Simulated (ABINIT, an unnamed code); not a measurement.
# KI (Pm-3m): one start, several treatments of the self-energy, part 2 of 2

Aim: compare treatments of exchange, screening and correlation for the gap of KI (Pm-3m).

ABINIT 10.8.3.22 (patched build); LDA and many-body steps on it, plane waves. Known limits of the many-body steps: not at the basis limit; no spin-orbit coupling; coarse k mesh.

So far. Step 5 (G0W0, Engel-Farid plasmon pole): Against G0W0 in ABINIT (2×2×2 mesh, 60 bands, screening to 114.3 eV, Godby-Needs plasmon pole), the gap moves by −0.004 eV. Step 6 (G0W0, Hybertsen-Louie plasmon pole): Against G0W0 in ABINIT (2×2×2 mesh, 60 bands, screening to 114.3 eV, Godby-Needs plasmon pole), the gap moves by −0.044 eV.

## 7. One-shot COHSEX

This step: one-shot COHSEX on LDA, plane waves, norm-conserving pseudopotentials.

File run.abi:

```
acell 3*1.0 Angstrom
rprim 
  4.291196660000 0.000000000000 0.000000000000
  0.000000000000 4.291196660000 0.000000000000
  0.000000000000 0.000000000000 4.291196660000
ntypat 2
znucl 19 53
natom 2
typat 1 2
xred 
  0.000000000000 0.000000000000 0.000000000000
  0.500000000000 0.500000000000 0.500000000000
pp_dirpath "pseudos"
pseudos "K.upf, I.upf"
ecut 32
ngkpt 2 2 2
nshiftk 1
shiftk 0 0 0
kptopt 1
chksymbreak 0
istwfk *1
occopt 1
irdwfk 1
optdriver 4
nband 60
gwcalctyp 7
ecutsigx 32
symsigma 1
nkptgw 2
kptgw 
  0.5000000000 0.5000000000 0.0000000000
  0.0000000000 0.0000000000 0.0000000000
bdgw 
  6 10
  6 11
ecuteps 4.2
irdscr 1
indata_prefix "in"
outdata_prefix "out"
tmpdata_prefix "tmp"
```

The run is started by

```sh
> abinit run.abi > log
```

Numbers of over 12 decimals in the logs are rounded to 6 here.

Log:

```text
.Version 10.8.3.22 of ABINIT. v10.8.2 released Aug 2026.

 Symmetries : space group Pm -3 m (#221); Bravais cP (primitive cubic)
[... echo of the input left out ...]
== DATASET  1 ==================================================================
-   mpi_nproc: 1, omp_nthreads: -1 (-1 if OMP is not activated)

--- !DatasetInfo
iteration_state: {dtset: 1, }
dimensions: {natom: 2, nkpt: 4, mband: 60, nsppol: 1, nspinor: 1, nspden: 1, mpw: 4636, }
cutoff_energies: {ecut:  32.0, pawecutdg:  -1.0, }
[...]
Band     E0 <VxcDFT>   SigX SigC(E0)      Z dSigC/dE  Sig(E)    E-E0       E
[...]
10   5.876  -7.801  -3.166  -4.189   1.000   0.000  -7.355   0.446   6.322
       11   5.876  -7.801  -3.166  -4.189   1.000   0.000  -7.355   0.446   6.322

== END DATASET(S) ==============================================================
================================================================================

 -outvars: echo values of variables after computation  --------
           etotal      0.0000000000E+00
            nband          60
             nkpt           4
          spgroup         221
 [... the other variables as echoed above ...]

 Calculation completed.
```

Numbers from this step:

```yaml
quasiparticle_gap_on_the_points_computed: 6.062 eV
starting_gap_on_the_mesh: 2.984 eV
k_of_the_valence_top: 0.5, 0.5, 0
k_of_the_conduction_bottom: 0, 0, 0
least_direct_quasiparticle_gap_on_the_computed_points: 6.437 eV
```

Against G0W0 in ABINIT (2×2×2 mesh, 60 bands, screening to 114.3 eV, Godby-Needs plasmon pole), the gap moves by +1.158 eV.

## 8. One-shot Hartree-Fock

This step: one-shot Hartree-Fock on LDA, plane waves, norm-conserving pseudopotentials.

run.abi, as its differences from that of step 7:

```diff
@@ -24,4 +24,4 @@
 optdriver 4
-nband 60
-gwcalctyp 7
+nband 12
+gwcalctyp 5
 ecutsigx 32
@@ -35,4 +35,4 @@
   6 11
-ecuteps 4.2
-irdscr 1
+ixc_sigma 40
+fftgw 31
 indata_prefix "in"
```

The run is started by

```sh
> abinit run.abi > log
```

Log:

```text
.Version 10.8.3.22 of ABINIT. v10.8.2 released Aug 2026.

 Symmetries : space group Pm -3 m (#221); Bravais cP (primitive cubic)
[... echo of the input left out ...]
== DATASET  1 ==================================================================
-   mpi_nproc: 1, omp_nthreads: -1 (-1 if OMP is not activated)

--- !DatasetInfo
iteration_state: {dtset: 1, }
dimensions: {natom: 2, nkpt: 4, mband: 12, nsppol: 1, nspinor: 1, nspden: 1, mpw: 4636, }
cutoff_energies: {ecut:  32.0, pawecutdg:  -1.0, }
[...]
Band     E0 <VxcDFT>   SigX SigC(E0)      Z dSigC/dE  Sig(E)    E-E0       E
[...]
10   5.876  -7.801  -3.166   0.000   1.000   0.000  -3.166   4.635  10.511
       11   5.876  -7.801  -3.166   0.000   1.000   0.000  -3.166   4.635  10.511

== END DATASET(S) ==============================================================
================================================================================

 -outvars: echo values of variables after computation  --------
           etotal      0.0000000000E+00
            nband          12
             nkpt           4
          spgroup         221
 [... the other variables as echoed above ...]

 Calculation completed.
```

This step gave:

| Property | Result |
| --- | --- |
| quasiparticle gap on the points computed | 10.52 eV |
| starting gap on the mesh | 2.984 eV |
| k of the valence top | 0.5, 0.5, 0 |
| k of the conduction bottom | 0, 0, 0 |
| least direct quasiparticle gap on the computed points | 10.92 eV |

Against G0W0 in ABINIT (2×2×2 mesh, 60 bands, screening to 114.3 eV, Godby-Needs plasmon pole), the gap moves by +5.612 eV.

## 9. Screening, 2×2×2 mesh, 60 bands, screening to 114.3 eV

This step: RPA screening on LDA, plane waves, norm-conserving pseudopotentials.

run.abi, as its differences from that of step 8:

```diff
@@ -23,16 +23,14 @@
 irdwfk 1
-optdriver 4
-nband 12
-gwcalctyp 5
-ecutsigx 32
-symsigma 1
-nkptgw 2
-kptgw 
-  0.5000000000 0.5000000000 0.0000000000
-  0.0000000000 0.0000000000 0.0000000000
-bdgw 
-  6 10
-  6 11
-ixc_sigma 40
-fftgw 31
+optdriver 3
+nband 60
+ecuteps 4.2
+inclvkb 2
+awtr 1
+symchi 1
+gwcalctyp 2
+nfreqre 16
+freqremax 40 eV
+nfreqim 8
+spmeth 1
+nomegasf 120
 indata_prefix "in"
```

The run is started by

```sh
> abinit run.abi > log
```

Log:

```text
.Version 10.8.3.22 of ABINIT. v10.8.2 released Aug 2026.

 Symmetries : space group Pm -3 m (#221); Bravais cP (primitive cubic)
[... echo of the input left out ...]
== DATASET  1 ==================================================================
-   mpi_nproc: 1, omp_nthreads: -1 (-1 if OMP is not activated)

--- !DatasetInfo
iteration_state: {dtset: 1, }
dimensions: {natom: 2, nkpt: 4, mband: 60, nsppol: 1, nspinor: 1, nspden: 1, mpw: 4636, }
cutoff_energies: {ecut:  32.0, pawecutdg:  -1.0, }
electrons: {nelect:   1.60000000E+01, charge:   0.00000000E+00, occopt:   1.00000000E+00, tsmear:   1.00000000E-02, }

 SCREENING: Calculation of the susceptibility and dielectric matrices

 Based on a program developped by R.W. Godby, V. Olevano, G. Onida, and L. Reining.
 Incorporated in ABINIT by V. Olevano, G.-M. Rignanese, and M. Torrent.
.Using double precision arithmetic ; gwpc =  8

[... cell and pseudopotentials left out ...]
--------------------------------------------------------------------------------

 ==== K-mesh for the wavefunctions ====
 Number of points in the irreducible wedge :     4
[... list of points left out ...]
 Together with 48 symmetry operations and time-reversal symmetry
 yields     8 points in the full Brillouin Zone.

 ==== Q-mesh for the screening function ====
 Number of points in the irreducible wedge :     4
[... list of points left out ...]
 Together with 48 symmetry operations and time-reversal symmetry
 yields     8 points in the full Brillouin Zone.

 setmesh: FFT mesh size selected  =    27x   27x   27
          total number of points  =        19683

 vcoul_init : cutoff-mode = AUXILIARY_FUNCTION
 q-points for optical limit:   1
     1)      0.000010    0.000020    0.000030

- screening: taking advantage of time-reversal symmetry
- Maximum band index for partially occupied states nbvw = 8
- Remaining bands to be divided among processors   nbcw = 52
- Number of bands treated by each node ~52

 Number of electrons calculated from density =   16.0000; Expected =   16.0000
 average of density, n =  0.030005
 r_s =    1.9964
 omega_plasma =   16.7090 [eV]

 calculating chi0 at frequencies [eV] :
  1    0.000000E+00    0.000000E+00
  2    2.666667E+00    0.000000E+00
  3    5.333333E+00    0.000000E+00
[...]
23    0.000000E+00    4.255484E+01
 24    0.000000E+00    5.991767E+01

--------------------------------------------------------------------------------
  q-point number  1        q = ( 0.000000, 0.000000, 0.000000) [r.l.u.]
--------------------------------------------------------------------------------
[... chi0 elements left out ...]
  [... further frequencies ...]

 No. of calculated frequencies >  15, stop printing
 For q-point:  0.000010 0.000020 0.000030
  dielectric constant =   4.5487
  dielectric constant without local fields =   5.4878

  Average fulfillment of the sum rule on Im[epsilon] for q-point    1 :     67.13  [%]
[... wings left out ...]
  q-point number  2        q = ( 0.500000, 0.000000, 0.000000) [r.l.u.]
--------------------------------------------------------------------------------
[... chi0 elements left out ...]
  [... further frequencies ...]

 No. of calculated frequencies >  15, stop printing
  Average fulfillment of the sum rule on Im[epsilon] for q-point    2 :     76.67  [%]

 [... 2 further q-points ...]
```

Numbers from this step:

```yaml
eps_infinity_with_local_fields_on_this_mesh_along_the_program_s_q_direction: 4.549
the_same_without_local_fields: 5.488
plasma_frequency: 16.71 eV
plane_waves_in_the_screening_matrix: 203
```

## 10. G0W0, contour deformation

This step: G0W0 on LDA, plane waves, norm-conserving pseudopotentials.

run.abi, as its differences from that of step 9:

```diff
@@ -23,14 +23,16 @@
 irdwfk 1
-optdriver 3
+optdriver 4
 nband 60
+gwcalctyp 2
+ecutsigx 32
+symsigma 1
+nkptgw 2
+kptgw 
+  0.5000000000 0.5000000000 0.0000000000
+  0.0000000000 0.0000000000 0.0000000000
+bdgw 
+  6 10
+  6 11
 ecuteps 4.2
-inclvkb 2
-awtr 1
-symchi 1
-gwcalctyp 2
-nfreqre 16
-freqremax 40 eV
-nfreqim 8
-spmeth 1
-nomegasf 120
+irdscr 1
 indata_prefix "in"
```

The run is started by

```sh
> abinit run.abi > log
```

Log:

```text
.Version 10.8.3.22 of ABINIT. v10.8.2 released Aug 2026.

 Symmetries : space group Pm -3 m (#221); Bravais cP (primitive cubic)
[... echo of the input left out ...]
== DATASET  1 ==================================================================
-   mpi_nproc: 1, omp_nthreads: -1 (-1 if OMP is not activated)

--- !DatasetInfo
iteration_state: {dtset: 1, }
dimensions: {natom: 2, nkpt: 4, mband: 60, nsppol: 1, nspinor: 1, nspden: 1, mpw: 4636, }
cutoff_energies: {ecut:  32.0, pawecutdg:  -1.0, }
[...]
Band     E0 <VxcDFT>   SigX SigC(E0)      Z dSigC/dE  Sig(E)    E-E0       E
[...]
11   5.876  -7.801  -3.166  -3.102   0.796  -0.256  -6.581   1.220   7.095
       11   0.000   0.000   0.000  -0.000   0.000   0.000  -0.000  -0.000  -0.000

== END DATASET(S) ==============================================================
================================================================================

 -outvars: echo values of variables after computation  --------
           etotal      0.0000000000E+00
            nband          60
             nkpt           4
          spgroup         221
 [... the other variables as echoed above ...]

 Calculation completed.
```

This step gave:

| Property | Result |
| --- | --- |
| G0W0 gap on the points computed | 4.807 eV |
| starting gap on the mesh | 2.984 eV |
| k of the valence top | 0.5, 0.5, 0 |
| k of the conduction bottom | 0, 0, 0 |
| least direct G0W0 gap on the computed points | 5.212 eV |

Against G0W0 in ABINIT (2×2×2 mesh, 60 bands, screening to 114.3 eV, Godby-Needs plasmon pole), the gap moves by −0.097 eV.

## 11. Side by side

```csv
run,mesh,bands,screening cutoff (eV),DFT gap (eV),gap on the mesh (eV),direct (eV),ε∞ used
"G0W0, Godby-Needs plasmon pole",2×2×2,60,114.3,2.984,4.904,5.314,4.54
"G0W0, Engel-Farid plasmon pole",2×2×2,60,114.3,2.984,4.900,5.313,4.54
"G0W0, Hybertsen-Louie plasmon pole",2×2×2,60,114.3,2.984,4.860,5.273,4.54
one-shot COHSEX,2×2×2,60,114.3,2.984,6.062,6.437,4.54
one-shot Hartree-Fock,2×2×2,-,-,2.984,10.516,10.917,-
"G0W0, contour deformation",2×2×2,60,114.3,2.984,4.807,5.212,4.55
```

## 12. Results

| Property | Result |
| --- | --- |
| G0W0, Godby-Needs plasmon pole | 4.904 eV |
| G0W0, Engel-Farid plasmon pole | 4.900 eV |
| G0W0, Hybertsen-Louie plasmon pole | 4.860 eV |
| one-shot COHSEX | 6.062 eV |
| one-shot Hartree-Fock | 10.516 eV |
| G0W0, contour deformation | 4.807 eV |
| known limits | not at the basis limit; no spin-orbit coupling; coarse k mesh |

**Reading.** G0W0, Engel-Farid plasmon pole: −0.004 eV against G0W0, Godby-Needs plasmon pole. G0W0, Hybertsen-Louie plasmon pole: −0.044 eV against G0W0, Godby-Needs plasmon pole. One-shot COHSEX: +1.158 eV against G0W0, Godby-Needs plasmon pole. One-shot Hartree-Fock: +5.612 eV against G0W0, Godby-Needs plasmon pole. G0W0, contour deformation: −0.097 eV against G0W0, Godby-Needs plasmon pole. Bare exchange alone opens the gap to 10.52 eV; against G0W0, correlation takes back 5.61 eV. Static COHSEX lies above G0W0: it lacks the factor Z and overstates the Coulomb hole of the filled states. Bands and cutoff are finite, so the gap is not at the basis limit. The miss can reach some tenths of an eV and take either sign; the mesh is an error of its own. In the G0W0 runs levels were corrected at 2 k points alone, so a gap called «on the mesh» is the least over those, and an edge elsewhere would be missed. The 2×2×2 mesh is coarse for this cell, which bears on the long-range parts of exchange and screening. The many-body steps are scalar-relativistic: spin-orbit coupling is not in them.

[Paths, hosts, dates, memory and timing lines, banners, echoed tables and standing remarks are left out of the program output.]

[Logs are printed without paths, hosts, clocks, repeated set-up lines and the standing remarks that a program may print on its own settings, such as how far it seeks lower states.]

[Runs of the session that timed out or met a known fault of the program may be left out.]

[Hosts, paths, dates, database ids (printed as entryN), source tags and the programs' standing remarks are cut or masked in the printed files.]

[G0W0 gaps are taken among the corrected bands and points alone; a level outside them can change the order at an edge.]

[Where the unnamed code stands beside ABINIT at settings called matched, ABINIT's density can come from a denser mesh and the files from another edition; pairs whose starting gaps differed by over 0.03 eV were left out, so agreement reads better than it is.]
